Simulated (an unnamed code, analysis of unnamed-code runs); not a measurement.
# SiV (split vacancy) in C (Fd-3m), charge 0, part 2 of 2

Aim: the structure, spin and electronic states of SiV (split vacancy) in C (Fd-3m) with charge 0. The model is a cell of 216 host atoms with 2 C taken out and 1 Si put in.

unnamed code; plane-wave PAW DFT, PBE; relaxation and single points of a defect supercell.

So far. Step 2 (Geometry, PBE): Neighbours of the added atoms: Si215: C107 1.99, C105 1.99, C106 1.99 Å.

## Step 3: Single point

Level of this step: plane-wave PAW DFT, PBE; single point of a neutral defect supercell on the structure relaxed with PBE (unnamed code).

This run also reports how far each state near the gap is spread, and the spin density at the nuclei.

q0_M2.point/input.yaml

```yaml
crystal:
  checkpoint: "../q0_M2.relax_smeared.run"
  host: checkpoint
basis:
  ecutwfc: 420
  xc_grid: 2
hamiltonian:
  xc: pbe
kpoints:
  mp_grid: { grid: [1, 1, 1] }
magnetization:
  spin_polarized: true
  initial_magnetization: 2
  spin_locking: { lock_magnetization: hard }
scf:
  occupations: { method: fermi_dirac, width: 0.01 }
  max_iter: 80
output:
  forces: true
  eigenvalues: true
  charged_corrections:
    epsilon: 5.85
    static_epsilon: 5.85
    defect_position: [0.375, 0.375, 0.375]
  eigenstates: { localisation: true }
  populations: true
  efg: {}
  band_densities: [{ bands: [v1, v1] }, { bands: [c1, c1] }]
  write_density: true
  write_potential: true
  volumetric_format: npy
  elf: true
checkpoint:
  read: "../q0_M2.relax_smeared.run"
  write: "../q0_M2.point.run"
  compress: false
  write_wavefunctions: false
  write_every: 100000
```

Run with:

```bash
$ dft run input.yaml --threads 4 --pin off --max-ram 18841MiB --backend cpu --events-out ev --progress --plain --runs-dir out
```

Numbers of over 12 decimals in the logs are rounded to 6 here.

Output:

```text
[...]
Warning: the atoms were moved onto the symmetric positions of the space group found under crystal.symmetry.tolerance 1.0e-5 (fractional; [...]
Warning: at least one further symmetry operation maps every atom of the structure, as the run holds it, onto an atom to within 2.74e-5 (fractional), and is not used: no operation is sought that the atoms, as the run holds them, miss by more than 2.00e-5, [...]
Warning: checkpoint.read: the run can stay near the saved state's solution: 96 site(s) moved relative to the saved geometry (max |Δs| = 4.387e-6 fractional); [...]
crystal.checkpoint: the structure is that of <dir>, a `relax` run, at its step 5: its result, under pbe at a charge of 0 e; 215 atoms read, 0 with a starting moment; crystal.structure_sha256 for this input is
[...]
Crystal: 215 atoms, lattice volume = 1230.094 Å³
Basis set: ecut = 420 eV, 23871 PW (Γ), exchange–correlation on 144×144×144 points (8 copies of the dense FFT grid, shifted against one another)
Bands: 646, of which v1, the nominal top of the filled ones, is band 430 counted from 1 (429 counted from 0)
Symmetry: 6 space group operations
[...]
k-points: 1
[...]
Starting moments: Σ|m| = 2 μB on 215 of 215 sites; this step starts from the density that it was given
[...]
iter 1 solved again at ethr=7.75e-8 eV; its pass at ethr=3.10e-3 eV (dr2=6.66e-4 eV) is discarded
SCF iter   1: F=—  HF=-54301.561667 eV  |F-HF|=—  |Δ(HF+E_count)|=         —  Δρ=6.84e-7 (↑6.32e-7 ↓6.84e-7)  dr2=6.15e-9  dr2_m=3.23e-9  M=2.000 μB ∫|m|=2.143 μB  β_m=0.30  ethr=7.75e-8  ⟨swp⟩=12.5  Hψ=10972  notcnv=0  defer=1
eigensolver tolerance schedule: the retry pair's looser diagonalisation over-reported the residual by 108323.54 of it (diagonalisation noise at an unbounded share of the residual, at the tolerance the schedule requests for it); [...]
[...]
SCF iter   2: F=—  HF=-54301.563632 eV  |F-HF|=—  |Δ(HF+E_count)|=   1.96e-3  Δρ=4.51e-7 (↑4.15e-7 ↓4.51e-7)  dr2=1.95e-9  dr2_m=1.56e-9  M=2.000 μB ∫|m|=2.143 μB  β_m=0.50  ethr=1.00e-12  ⟨swp⟩=12.5  Hψ=9406  notcnv=0
SCF iter   3: F=-54301.563632 eV  HF=-54301.563632 eV  |F-HF|=3.20e-10  |Δ(HF+E_count)|=   2.31e-9  Δρ=1.53e-7 (↑1.48e-7 ↓1.53e-7)  dr2=3.03e-10  dr2_m=1.51e-10  M=2.000 μB ∫|m|=2.143 μB  ethr=1.00e-12  ⟨swp⟩=6.0  Hψ=4799  notcnv=0
SCF 1 converged in 3 iterations: F = -54301.563632 eV  dr2 = 3.03e-10
[...]
SCF converged after 3 iterations
Magnetization: 2.0000 μB (431.0000 up, 429.0000 down)
Absolute magnetization: 2.1478 μB (∫|ρ↑−ρ↓|, with the PAW one-centre terms)
[...]
Per-site moments (μB) at R_I (Å): [(0.00110425, 0.637450), (0.000355145, 0.636624), (0.000355145, 0.636624), [... 212 left out ...]
Free energy (F): -54301.563632 eV
[...]
Internal energy: -54301.563632 eV  (E = F + TS)
E sigma→0 (E₀):  -54301.563632 eV
Fermi energy:    13.933517 (↑ 15.572383, ↓ 13.613390) eV
[...]
--- Forces (eV/Å), atoms counted from 1 ---
  atom   1  C      0.00024723     0.00024723     0.00024723
  atom   2  C      0.00032685    -0.00007453    -0.00007453
  [... 13 atoms left out ...]
  atom  16  C      0.00051144     0.00051144     0.00141905
  [... 14 atoms left out ...]
  atom  31  C      0.00051144     0.00141905     0.00051144
  [... 3 atoms left out ...]
  atom  35  C     -0.00025335     0.00067653     0.00017271
  atom  36  C     -0.00025335     0.00017271     0.00067653
  [... 41 atoms left out ...]
  atom  78  C      0.00141905     0.00051144     0.00051144
  [... 3 atoms left out ...]
  atom  82  C      0.00067653    -0.00025335     0.00017271
  [... 22 atoms left out ...]
  atom 105  C     -0.00166545     0.00043667     0.00043667
  atom 106  C      0.00043667    -0.00166545     0.00043667
  atom 107  C      0.00043667     0.00043667    -0.00166545
  [... 107 atoms left out ...]
  atom 215  Si    -0.00087928    -0.00087928    -0.00087928
  max |Σ_I F_I| component: 1.05e-6 eV/Å
--- PAW observables at the nuclei: V_zz in 10²¹ V/m², potentials from the cell's mean, atoms counted from 1 ---
  [... 30 lines on atoms farther from the defect left out ...]
  atom  16  C  V_zz =    -1.556169   η = 0.1134   by run symmetry: allowed
            electrostatic potential = -420.019821 V   contact ρ = 866.645108 e/Å³   contact ρ_s (e/Å³): all electrons +0.371097, valence +0.495003
  [... 28 lines on atoms farther from the defect left out ...]
  atom  31  C  V_zz =    -1.556169   η = 0.1134   by run symmetry: allowed
[...]
atom  35  C  V_zz =    +0.366129   η = 0.5325   by run symmetry: allowed
[...]
atom  36  C  V_zz =    +0.366129   η = 0.5325   by run symmetry: allowed
[...]
atom  78  C  V_zz =    -1.556169   η = 0.1134   by run symmetry: allowed
[...]
atom  82  C  V_zz =    +0.366129   η = 0.5325   by run symmetry: allowed
[...]
atom 105  C  V_zz =    -1.557517   η = 0.1133   by run symmetry: allowed
[...]
atom 106  C  V_zz =    -1.557517   η = 0.1133   by run symmetry: allowed
[...]
atom 107  C  V_zz =    -1.557517   η = 0.1133   by run symmetry: allowed
[...]
atom 215  Si V_zz =    +1.006439   η = 0.0000   by run symmetry: allowed
[...]
--- Band table (eV) ---
[...]
--- Löwdin populations: 215 sites ---
  site symbol       q [e]    m [muB]
     0      C      3.9863     0.0016
     1      C      3.9867     0.0006
  [... 13 atoms left out ...]
    15      C      4.1824     0.2100
  [... 14 atoms left out ...]
    30      C      4.1824     0.2100
  [... 3 atoms left out ...]
    34      C      3.9781     0.0055
    35      C      3.9781     0.0055
  [... 41 atoms left out ...]
    77      C      4.1824     0.2100
  [... 3 atoms left out ...]
    81      C      3.9781     0.0055
  [... 22 atoms left out ...]
   104      C      4.1825     0.2098
   105      C      4.1825     0.2098
   106      C      4.1825     0.2098
  [... 107 atoms left out ...]
   214     Si      3.0807    -0.0599
  spilling = 0.003564 (of n_electrons = 860.000000)
--- Band densities, each state counted as filled ---
  window                                       electrons  max residual (eV)  cut levels
  bands: [v1, v1]                    1.000000 + 1.000000             5.7e-5           2
  bands: [c1, c1]                    1.000000 + 1.000000             5.7e-5           2
```

The job ended after 84 s (4 threads of Arm Neoverse V2, shared host; peak memory 3.7 GiB).

From eigenstates.tsv, first k-point; energies on the run's zero. The participation number counts the atoms that a state is spread over, of 215; bands count from 0.

```csv
spin,band,energy (eV),occupation,participation,largest share on,share
down,423,11.877,1.00,145.5,C39,0.01
down,424,12.444,1.00,29.2,Si215,0.10
down,425,12.444,1.00,29.2,Si215,0.10
down,426,12.900,1.00,140.0,C31,0.03
down,427,12.900,1.00,140.0,C78,0.03
down,428,13.132,1.00,210.1,C37,0.01
down,429,14.101,0.00,18.1,C31,0.11
down,430,14.101,0.00,18.1,C78,0.15
down,431,17.392,0.00,200.2,C153,0.01
down,432,17.392,0.00,200.2,C71,0.01
down,433,17.396,0.00,196.7,C1,0.01
up,425,12.245,1.00,43.7,Si215,0.07
up,426,12.793,1.00,89.9,C31,0.05
up,427,12.793,1.00,89.9,C78,0.04
up,428,13.125,1.00,209.8,C37,0.01
up,429,13.765,1.00,28.0,C31,0.10
up,430,13.765,1.00,28.0,C78,0.11
up,431,17.383,0.00,200.7,C166,0.01
up,432,17.383,0.00,200.7,C72,0.01
up,433,17.388,0.00,197.3,C1,0.01
up,434,17.400,0.00,197.2,C1,0.01
up,435,17.400,0.00,197.2,C1,0.01
```

Under PBE at the zone centre alone, the highest filled state is spin up, spread over 28 of 215 atoms, and the lowest empty one, 0.34 eV above it, is spin down, spread over 18 of 215 atoms.

Löwdin populations of the atoms near the centre, and their excess over far atoms of the same element, which can also hold differences between inequivalent host sites (the log counts sites from 0):

```csv
atom,distance from the centre (Å),electrons,excess
Si215,0.00,3.081,-
C16,1.99,4.182,0.197
C31,1.99,4.182,0.197
C78,1.99,4.182,0.197
C105,1.99,4.182,0.197
C106,1.99,4.182,0.197
C107,1.99,4.182,0.197
C35,2.68,3.978,-0.007
```

The largest moments in the atoms' spheres: C78 0.10, C16 0.10, C31 0.10, C105 0.10, C106 0.10, C107 0.10 μB.

Isotropic hyperfine couplings from the contact spin densities (Fermi contact term with core polarisation, no dipolar part), the largest:

```csv
atom,isotope,distance from the centre (Å),contact spin density (e/Å³),A (MHz)
Si215,29Si,0.00,-0.726,47.8
C16,13C,1.99,0.371,30.9
C31,13C,1.99,0.371,30.9
C78,13C,1.99,0.371,30.9
C105,13C,1.99,0.371,30.9
C106,13C,1.99,0.371,30.9
C107,13C,1.99,0.371,30.9
C14,13C,4.10,0.0406,3.4
C15,13C,4.10,0.0406,3.4
C30,13C,4.10,0.0406,3.4
```

Spin density in the ab plane at fractional z = 0.375, through the centre, with atoms of C and Si within 0.45 Å of it.

Ten even steps from '0' (-0.01 e/Å³) to '9' (0.13 e/Å³), each cell a mean:
```
000000000000000000000000000000
000000000000000000000000000000
000000000000000000000000000000
000000000000000000000000000000
000000000000000000000000000000
000000000000000000000000000000
000000000000000000000000000000
000000000000000000010000000000
000000000000000000121000000000
000000000000000000010000000000
000000000000001000000000000000
000000000000136400000000000000
000000000000159710000000000000
000000000000134210000000000000
000000000000000000000000000000
000000011110000000000000000000
000000146410000000000000000000
000000169510000000000000000000
000000013200000000000000000000
000000000000000000000000000000
001110000000000000000000000000
001110000000000000000000000000
000000000000000000000000000000
000000000000000000000000000000
```
Columns run along a (10.7 Å), rows up along b (10.7 Å). Atoms in or near the plane, at fractional coordinates: C at (0.00, 0.00), C at (0.17, 0.17), C at (0.00, 0.33), C at (0.16, 0.50), C at (0.25, 0.59), C at (0.00, 0.67), C at (0.17, 0.83), C at (0.08, 0.75), C at (0.33, 0.00), C at (0.50, 0.16), C at (0.59, 0.25), C at (0.58, 0.58), C at (0.50, 0.83), C at (0.42, 0.75) and more.

Electrostatic potential energy in the ab plane at fractional z = 0.375, through the centre, with atoms of C and Si within 0.45 Å of it. With pseudopotentials it is smooth inside the atoms' cores, unlike the true potential.

Ten even steps from '0' (-29 eV) to '9' (14 eV), each cell a mean:
```
369999866436999987643699998664
899998512789999851278999985127
999976534899997653489999765348
999720588999973158899997315889
986643699998664369999866436999
851278999985127899998512789999
653589999765348999976534899997
058999997315889999731588999972
369999866436999987643699998664
899998513789999841278999985127
999976535899998752489999765348
999720589999995368899997315889
986644799988887689999866436999
851278999721369999998512789999
653489998400038999976534899997
048999999500048999831588999972
369999988864689987643699998764
899999745899999961278999985127
999975656999998653489999765348
999720489999983147899997305889
987643699998764269999876436999
851278999995127899999512789999
663489999765348999976534899997
048899997204889999831578999972
```
Columns run along a (10.7 Å; values clipped at the 3rd and 97th percentile), rows up along b (10.7 Å). Atoms in or near the plane, at fractional coordinates: C at (0.00, 0.00), C at (0.17, 0.17), C at (0.00, 0.33), C at (0.16, 0.50), C at (0.25, 0.59), C at (0.00, 0.67), C at (0.17, 0.83), C at (0.08, 0.75), C at (0.33, 0.00), C at (0.50, 0.16), C at (0.59, 0.25), C at (0.58, 0.58), C at (0.50, 0.83), C at (0.42, 0.75) and more.

Valence density in the ab plane at fractional z = 0.375, through the centre, with atoms of C and Si within 0.45 Å of it. It is the smooth field of the valence electrons, not physical close to the nuclei.

Ten even steps from '0' (0.1 e/Å³) to '9' (1.6 e/Å³), each cell a mean:
```
741000258974100025897420002589
310013689631001268973100126896
100137986310013699631001369863
001479852000147985210014798520
125897410012589741000258974100
368963100136896310012689631001
798521001379963100136986310013
984200014798521001479852100147
741001258974100125897410012589
310013688631000369963100136896
100147985200013699631001379863
001479842100125875210014798520
025896310111235531001258974100
368963101111233210012689631001
798520001100011000136996310013
985200011210111001379852100147
741000134321110124797410002589
310012576311001258973100126896
100137974200013699631001369863
001479852000136996210014798520
025897420002479742000258974100
268963100126897310012589731001
698531001379963100136996310013
985200014798521001479852100147
```
Columns run along a (10.7 Å), rows up along b (10.7 Å). Atoms in or near the plane, at fractional coordinates: C at (0.00, 0.00), C at (0.17, 0.17), C at (0.00, 0.33), C at (0.16, 0.50), C at (0.25, 0.59), C at (0.00, 0.67), C at (0.17, 0.83), C at (0.08, 0.75), C at (0.33, 0.00), C at (0.50, 0.16), C at (0.59, 0.25), C at (0.58, 0.58), C at (0.50, 0.83), C at (0.42, 0.75) and more.

From the caveats of place-levels on the PBE run of this state at the zone centre alone, each cut to its opening words:

- charge 0 (2 μB): its only k-point is the zone centre, where a defect's energies can be off by tenths of an eV or more
- charge 0 (2 μB): flagged: stability check not made

## Step 4: Results

```yaml
charge: 0
total_moment: 2.00 μB, locked in the input
energy_gained_in_the_first_finished_relaxation_of_this_state_as_set_up: 13.10 eV, from the start as set up
largest_displacement_from_the_places_given_at_the_start: 0.11 Å
atoms_nearest_to_the_centre: Si 0.00, C 1.99, C 1.99, C 1.99, C 1.99, C 1.99, C 1.99 Å
highest_filled_state_at_the_first_k_point: spin up, spread over 28 of 215 atoms
lowest_empty_state_at_the_first_k_point: 0.34 eV above it, spin down, spread over 18 of 215 atoms
largest_contact_hyperfine_coupling: 48 MHz (29Si, Si215)
```

**Reading.** At charge 0 the cell relaxes by 13.10 eV from its start (a figure that depends in part on that start) in its first finished relaxation; after the last one (PBE) atoms stand up to 0.11 Å from the places given at the start; at the first k-point the highest filled state is spread over 28 of 215 atoms and the lowest empty one lies 0.34 eV above it. place-levels (PBE) holds charge 0 at 2 μB. The energy fell by 13.099 eV from the randomly displaced start; against the sites as typed, C78 ends farthest off, by 0.11 Å, once the mean shift is taken out. Keep in mind: PBE makes the gap too small and tends to spread out bound carriers.

[Logs are printed without paths, hosts, clocks, repeated set-up lines and the standing remarks that a program may print on its own settings, such as how far it seeks lower states.]

[Hosts, paths, dates, database ids (printed as entryN), source tags and the programs' standing remarks are cut or masked in the printed files.]

[A defect's name tells the site on which it was built; relaxed atoms can leave that site.]

[For some hosts the program warned that the k-mesh of the response run may be too coarse for force constants and the static dielectric constant; such warnings are not shown here.]
